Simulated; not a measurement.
# GaS: band edges from 1 to 2 sheets (PBE)

How do the band edges of GaS move as sheets are stacked?

All values are computed: unnamed code, PBE, plane waves, scalar-relativistic unless marked; slabs or sheets with vacuum, the vacuum level from the planar mean of the electrostatic potential.

| sheets | ionisation potential (eV) | affinity (eV) | gap (eV) | gap on the path |
| --- | --- | --- | --- | --- |
| 1 | 6.27 | 3.73 | 2.54 | indirect, from a point between K and Γ to M |
| 2 | 5.94 | 3.87 | 2.07 | indirect, from a point between K and Γ to M |
| crystal, unrelaxed | - | - | 1.58 | - |

From 1 to 2 sheets the gap goes from 2.54 to 2.07 eV: the valence top moves up by 0.33 eV and the conduction bottom down by 0.14 eV. Most of the change is in the valence band. Levels whose orbitals reach out of the sheet split into bonding and antibonding partners across the gap between sheets, and the partner nearer the gap forms the new edge.

Kohn–Sham gaps are too small, and the added screening by further sheets, which shifts true quasiparticle edges, is missing.

Wall times in the study that this comes from, which may hold more runs than are used here (GaS, cutoff 420 eV), on shared hosts:

| run | level | atoms | k-mesh | dense mesh | hardware | wall time |
| --- | --- | --- | --- | --- | --- | --- |
| SCF, fields at the nuclei and DOS | PBE | 8 | 12×12×2 | 12×12×4 | 2 threads of Arm Neoverse V1 | 27 s |
| cell relaxation | PBE+D3(BJ) | 4 | 6×6×1 | – | 2 threads of Arm Neoverse V1 | 8.3 s |
| SCF, states at listed k-points, fields at the nuclei and DOS | PBE | 4 | 12×12×1 | – | 2 threads of Arm Neoverse V1 | 25 s |
| cell relaxation | PBE+D3(BJ) | 8 | 6×6×1 | – | 4 threads of Intel Xeon Platinum 8581C at 2.10GHz (Emerald Rapids) | 4.9 s |
| SCF, states at listed k-points, fields at the nuclei and DOS | PBE | 8 | 12×12×1 | – | 4 threads of Intel Xeon Platinum 8581C at 2.10GHz (Emerald Rapids) | 9.3 s |
